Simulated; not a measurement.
## VRu (Pm-3m): a soft mode frozen in

Aim: this structure of VRu (Pm-3m) is to be tested for unstable modes, and one is followed downhill.

Program: an electronic-structure code. Level of theory: DFT PBEsol, scalar-relativistic, plane waves, PAW; PAW set soft_1. Results are calculated unless marked as measured.

Report form: the programs' logs are mostly left out.

### 1. Set-up

It takes space group Pm-3m (No. 221, cubic). Conventional cell: a = 2.971 Å, b = 2.971 Å, c = 2.971 Å, α = 90.00°, β = 90.00°, γ = 90.00°. Nearest to V lie 8 Ru at 2.57 Å. Nearest to Ru lie 8 V at 2.57 Å. Farther neighbours are not listed.

### 2. Phonons on a q mesh

The cell comes from relaxations at this level that are not shown. Stability and thermal properties need the whole zone. Linear response on a 4×4×4 q mesh gives force constants as far as a supercell of that size would.

input.yaml

```yaml
crystal:
  lattice:
    - [2.9712170202, 0.0, 0.0]
    - [0.0, 2.9712170202, 0.0]
    - [0.0, 0.0, 2.9712170202]
  atoms:
    - { symbol: V, position: [0.5, 0.5, 0.5] }
    - { symbol: Ru, position: [0.0, 0.0, 0.0] }
kpoints:
  mp_grid: { grid: [16, 16, 16] }
hamiltonian:
  xc: pbesol
  pseudopotentials: { kind: paw, paw: { folder: soft_1 }, xc_functional: pbe }
scf:
  occupations: { method: gaussian, width: 0.15 }
output:
  eigenvalues: true
phonons:
  method: dfpt
  qmesh: [4, 4, 4]
  temperatures: { t_max: 1000, t_step: 50 }
  qpath:
    path:
      - [[0.0, 0.0, 0.0], [0.0, 0.5, 0.0], [0.5, 0.5, 0.0], [0.0, 0.0, 0.0], [0.5, 0.5, 0.5], [0.0, 0.5, 0.0]]
      - [[0.5, 0.5, 0.5], [0.5, 0.5, 0.0]]
    npoints: 10
```

Started as:

```sh
> dft run input.yaml --threads 4 --pin off --max-ram 10240MiB --backend cpu --events-out ev --progress --plain --runs-dir out
```

Run time: 7.6 min. Hardware: 4 threads of Arm Neoverse V1, shared host; peak memory 3.1 GiB.

This step gave:

| Property | Result |
| --- | --- |
| volume per atom | 13.12 Å³ |
| gap on the k-mesh | 0 eV |
| sum-rule residual before enforcement | 1.88e-5 eV/Å² |
| lowest frequency on the path | -72.28 cm⁻¹ |
| point group | m-3m |
| highest frequency on the path or at a solved wavevector | 270.7 cm⁻¹ |
| highest optical mode at the zone centre (no LO-TO term) | 90.34 cm⁻¹ |
| lowest optical zone-centre mode | 90.34 cm⁻¹ |
| lowest mode on the q mesh (acoustic modes at Γ apart) | -72.28 cm⁻¹ |

Frequencies (cm⁻¹) solved at each irreducible wavevector; negative means imaginary. Frequencies by wavevector, by row:

```tsv
q in reciprocal lattice units	star	mode 1	mode 2	mode 3	mode 4	mode 5	mode 6
0 0 0	1	0	0	0	90.3	90.3	90.3
0 0 0.25	6	83.7	83.7	131.3	162.4	162.4	214.1
0 0 -0.5	3	103.4	103.4	173.4	198	198	241.9
0 0.25 0.25	12	33.4	78	100.5	144.8	216.2	223
0 0.25 -0.5	12	22.8	60.1	105.8	173.6	251.5	265
0 -0.5 -0.5	3	57.6	57.6	81.6	142.7	270.7	270.7
0.25 0.25 0.25	8	-72.3	87.4	87.4	220.1	220.1	222.4
0.25 0.25 -0.5	12	-26.2	62.6	145	206.3	229.1	243.8
0.25 -0.5 -0.5	6	118.6	118.6	144.9	188.5	252.3	252.3
-0.5 -0.5 -0.5	1	187.4	187.4	187.4	191	191	191
```

Interpolated from a 4×4×4 q mesh. Phonon branches along the path, in cm⁻¹:

```tsv
point	branch 1	branch 2	branch 3	branch 4	branch 5	branch 6
Γ	0	0	0	90	90	90
halfway	84	84	131	162	162	214
X	103	103	173	198	198	242
halfway	23	60	106	174	252	265
M	58	58	82	143	271	271
halfway	33	78	100	145	216	223
Γ	0	0	0	90	90	90
halfway	-72	87	87	220	220	222
R	187	187	187	191	191	191
halfway	-26	63	145	206	229	244
X	103	103	173	198	198	242
jump to R	187	187	187	191	191	191
halfway	119	119	145	188	252	252
M	58	58	82	143	271	271
```

Symmetry leaves 10 wavevectors to solve. The lowest mode among them, the acoustic zeros apart, lies at q = (0.25, 0.25, 0.25) and is imaginary, 72.3i cm⁻¹, so the energy falls along it.

### 3. The mode frozen in, largest atomic shift 0 Å

The mode followed lies at q = (0.25, 0.25, -0.5) with frequency 26.2i cm⁻¹, one of the unstable modes though not the softest. At small amplitude the distorted cell has space group no. 63 by a symmetry search on the positions. The undistorted cell that holds it gives the zero of energy on the same k mesh.

System of this step: VRu. The structure is cubic, space group Pm-3m (No. 221). The conventional cell has a = 2.971 Å, b = 2.971 Å, c = 2.971 Å, α = 90.00°, β = 90.00°, γ = 90.00°. Nearest to V lie 8 Ru at 2.57 Å. Nearest to Ru lie 8 V at 2.57 Å. Farther neighbours are not listed.

input.yaml

```yaml
crystal:
  lattice:
    - [-2.9712170202, 2.9712170202, 0.0]
    - [-2.9712170202, -2.9712170202, -2.9712170202]
    - [-2.9712170202, -2.9712170202, 2.9712170202]
  atoms:
    - { symbol: V, position: [0.5, 0.25, 0.75] }
    - { symbol: V, position: [0.0, 0.0, 0.5] }
    - { symbol: V, position: [0.5, 0.75, 0.25] }
    - { symbol: V, position: [0.0, 0.5, 0.0] }
    - { symbol: Ru, position: [0.0, 0.0, 0.0] }
    - { symbol: Ru, position: [0.5, 0.75, 0.75] }
    - { symbol: Ru, position: [0.0, 0.5, 0.5] }
    - { symbol: Ru, position: [0.5, 0.25, 0.25] }
kpoints:
  mp_grid: { grid: [8, 8, 8] }
hamiltonian:
  xc: pbesol
  pseudopotentials: { kind: paw, paw: { folder: soft_1 }, xc_functional: pbe }
scf:
  occupations: { method: gaussian, width: 0.15 }
output:
  forces: true
  stress: true
  eigenvalues: true
```

Run time: 16 s. Hardware: 4 threads; peak memory 0.86 GiB; 63 s of CPU time.

This run has no spin polarisation, although V can carry a moment.

This step gave:

```
pressure                         : 0.02105 GPa
energy from the undistorted cell : 0 meV/atom
```

### 4. The mode frozen in, largest atomic shift 0.04 Å

The atoms are moved along the unstable eigenvector, the largest shift by 0.04 Å, with the cell fixed.

input.yaml, the sections that differ from step 3:

```yaml
crystal:
  lattice:
    - [-2.9712170202, 2.9712170202, 0.0]
    - [-2.9712170202, -2.9712170202, -2.9712170202]
    - [-2.9712170202, -2.9712170202, 2.9712170202]
  atoms:
    - { symbol: V, position: [0.5, 0.2547597114, 0.7547597114] }
    - { symbol: V, position: [0.0, -0.0047597114, 0.4952402886] }
    - { symbol: V, position: [0.5, 0.7452402886, 0.2452402886] }
    - { symbol: V, position: [0.0, 0.5047597114, 0.0047597114] }
    - { symbol: Ru, position: [0.0, 0.0036101419, -0.0036101419] }
    - { symbol: Ru, position: [0.5, 0.7536101419, 0.7463898581] }
    - { symbol: Ru, position: [0.0, 0.4963898581, 0.5036101419] }
    - { symbol: Ru, position: [0.5, 0.2463898581, 0.2536101419] }
# kpoints, hamiltonian, scf, output: as in step 3
```

It took 14 s on 4 threads; peak memory 0.86 GiB; 55 s of CPU time.

This step gave:

```yaml
pressure: 0.08785 GPa
energy_from_the_undistorted_cell: -0.151 meV/atom
```

The energy, extrapolated to zero smearing, is -0.15 meV/atom against the undistorted cell.

The run ends at a pressure of 0.09 GPa, with forces up to 0.015 eV/Å.

### 5. Energy along the mode, all amplitudes (two of the runs are shown above)

An imaginary frequency means negative curvature, so the energy should fall and then rise again as anharmonic terms take over.

This step gave:

```
depth at the lowest point sampled  : 0.151 meV/atom
largest atomic shift at that point : 0.04 Å
```

Energy from the parent against largest atomic shift:

```tsv
largest atomic shift (Å)	energy from the parent (meV/atom)
0.0000	0
0.0400	-0.151
0.0800	0.22
0.1400	5.32
```

Displacement at unit largest shift by atom:

```tsv
atom	x (Å)	y (Å)	z (Å)	size
V1	-0.707	-0.707	0.000	1.000
V2	0.707	0.707	0.000	1.000
V3	0.707	0.707	0.000	1.000
V4	-0.707	-0.707	0.000	1.000
Ru5	0.000	0.000	-0.536	0.536
Ru6	0.000	0.000	-0.536	0.536
Ru7	0.000	0.000	0.536	0.536
Ru8	0.000	0.000	0.536	0.536
```

The lowest of the steps tried is at 0.04 Å, 0.151 meV/atom below the parent; the bottom of the well need not coincide with a step.

### 6. Relaxation from the frozen mode

Starting from the lowest point found, all atoms and the cell are let go, so that strain and other modes of the same symmetry can join in.

Changes to input.yaml since step 4:

```diff
@@ -25 +25,6 @@
   eigenvalues: true
+relax:
+  adjacent_minimum: "off"
+  f_tol: 0.002
+  max_steps: 120
+  cell: { stress_tol: 0.03 }
```

Elapsed: 3.8 min, on 4 threads; peak memory 0.91 GiB.

Relaxation path:

```tsv
step	energy less that of the first step (eV)	largest force component (eV/Å)	pressure (GPa)	volume (Å³)
1	0.0000	0.0104	0.09	104.92
2	-0.0004	0.0142	-0.04	104.97
3	-0.0006	0.0094	0.01	104.95
4	-0.0009	0.0202	-0.01	104.97
5	-0.0019	0.0628	0.12	104.97
6	0.1420	0.5256	1.34	104.96
7	-0.0132	0.1239	0.32	105.00
8	-0.0371	0.1009	-0.01	105.27
9	0.0103	0.2776	0.42	105.33
10	-0.0488	0.0125	-0.08	105.36
11	-0.0491	0.0152	0.16	105.27
12	-0.0491	0.0040	0.00	105.33
13	-0.0491	0.0008	0.00	105.33
14*	-0.0530	0.0024	0.03	105.33
15	-0.0531	0.0024	0.01	105.34
16	-0.0531	0.0002	0.00	105.35
17*	-0.0531	0.0002	0.00	105.35
```

Relaxation steps marked * repeat the geometry before them on a plane-wave basis chosen anew for their cell, so energy and pressure can jump there. Relaxation steps 6, 9 were tried and not accepted.

Forces are held to the 8 operations that the run works with; a distortion that breaks them can't arise in this run.

```tsv
conventional cell, symmetrised	before	after	change
a (Å)	5.942	6.262	+5.4 %
b (Å)	8.404	8.196	-2.5 %
c (Å)	4.202	4.105	-2.3 %
volume (Å³/atom)	13.12	13.17	+0.4 %
```

The atoms that moved most (Å, as changes of fractional coordinates times the final cell):

```tsv
atom	dx	dy	dz	length
V1	-0.080	-0.080	0.000	0.113
V2	0.080	0.080	0.000	0.113
V3	0.065	0.065	0.000	0.092
V4	-0.065	-0.065	0.000	0.092
Ru5	0.005	0.005	-0.092	0.092
Ru7	0.005	0.005	0.092	0.092
Ru8	-0.005	-0.005	0.092	0.092
Ru6	-0.005	-0.005	-0.092	0.092
```

This step gave:

* pressure: 0.002684 GPa
* volume per atom: 13.17 Å³

The distorted start has space group Cmcm; the relaxation ends in Cmcm.

### 7. The new phase in its own primitive cell

The relaxed structure is symmetrised, reduced to its primitive cell and relaxed tightly, as its phonons need.

input.yaml, the sections that differ from step 6:

```yaml
crystal:
  lattice:
    - [3.1309490308, -4.0982360847, 0.0]
    - [3.1309490308, 4.0982360847, 0.0]
    - [0.0, 0.0, 4.1050041149]
  atoms:
    - { symbol: V, position: [0.8564782706, 0.1435217294, 0.25] }
    - { symbol: V, position: [0.1435217294, 0.8564782706, 0.75] }
    - { symbol: V, position: [0.3910440515, 0.6089559485, 0.25] }
    - { symbol: V, position: [0.6089559485, 0.3910440515, 0.75] }
    - { symbol: Ru, position: [0.6440532534, 0.8924261249, 0.75] }
    - { symbol: Ru, position: [0.8924261249, 0.6440532534, 0.25] }
    - { symbol: Ru, position: [0.1075738751, 0.3559467466, 0.75] }
    - { symbol: Ru, position: [0.3559467466, 0.1075738751, 0.25] }
kpoints:
  mp_grid: { grid: [8, 8, 10] }
relax:
  adjacent_minimum: "off"
  f_tol: 0.001
  max_steps: 60
  cell: { stress_tol: 0.01 }
# hamiltonian, scf, output: as in step 6
```

The job ended after 1.8 min (4 threads; peak memory 0.99 GiB; 7.1 min of CPU time).

Little changed from the start: no atom moved by 0.005 Å and no cell edge by 0.1 %.

This step gave:

```yaml
pressure: 8.90e-4 GPa
```

The largest force component left is 0.36 meV/Å and the pressure is 0.001 GPa, within the tolerances set. The cell now holds 13.17 Å³/atom.

### 8. The phases reached

The phases reached along the modes that were followed are set side by side.

Energies are those of the first relaxation, on the mesh of the frozen mode; space group, volume and gap are those of the last relaxation. Phases, by row:

```tsv
mode frozen in	space group	energy from parent (meV/atom)	volume (Å³/atom)	gap on mesh (eV)	lowest zone-centre optical mode (cm⁻¹)	largest shift (Å)
parent	Pm-3m	0	13.12	0	–	–
q = (0.25, 0.25, 0.25), 72i cm⁻¹	R-3m	-1.82	13.13	0	–	0.084
q = (0.25, 0.25, -0.5), 26i cm⁻¹	Cmcm	-8.09	13.17	0	–	0.152
```

### 9. Results

```yaml
unstable_mode_of_the_parent: q = (0.25, 0.25, -0.5), 26i cm⁻¹
depth_at_the_lowest_point_sampled: 0.151 meV/atom
largest_atomic_shift_at_that_point: 0.04 Å
space_group_reached_within_0p01_a: Cmcm
energy_gained_over_the_parent_first_relaxation_on_the_mesh_of_the_frozen_mode: 8.09 meV/atom
volume_per_atom_phase_reached: 13.2 Å³
```

Along this mode the structure falls into Cmcm, 8.09 meV/atom below the parent. At the parent's cell the well is 0.151 meV/atom deep on the steps tried, with its lowest point at a shift of 0.04 Å. Relaxing atoms and cell changes the gain by +7.94 meV/atom against the lowest step (energies at zero smearing). Most of the total comes from this relaxation. The modes of the phase reached were not computed on this path. How so shallow a well moves with the k mesh was not tested. Of the 2 patterns followed to their end from this parent, this one reaches the lowest energy. Each path keeps the symmetry of its pattern, so a lower phase may lie along a pattern not tried. Some magnetic starts kept moments in single points, but the one carried on lost them, and the others were not relaxed, so the runs shown are non-magnetic; if the real compound is magnetic, its cell and modes can differ much. With no gap, or one that is small against the smearing, the frequencies hang on the k mesh and the smearing, most of all near Kohn anomalies. The phonon runs are without spin polarisation, although the cell has an odd electron count. The PAW files were made for PBE and serve the other functionals too. A phonon run warned that its eigensolver left some bands unconverged in a pass.

[Logs are printed without paths, hosts, clocks, repeated set-up lines and the standing remarks that a program may print on its own settings, such as how far it seeks lower states.]

[Hosts, paths, dates, database ids (printed as entryN), source tags and the programs' standing remarks are cut or masked in the printed files.]
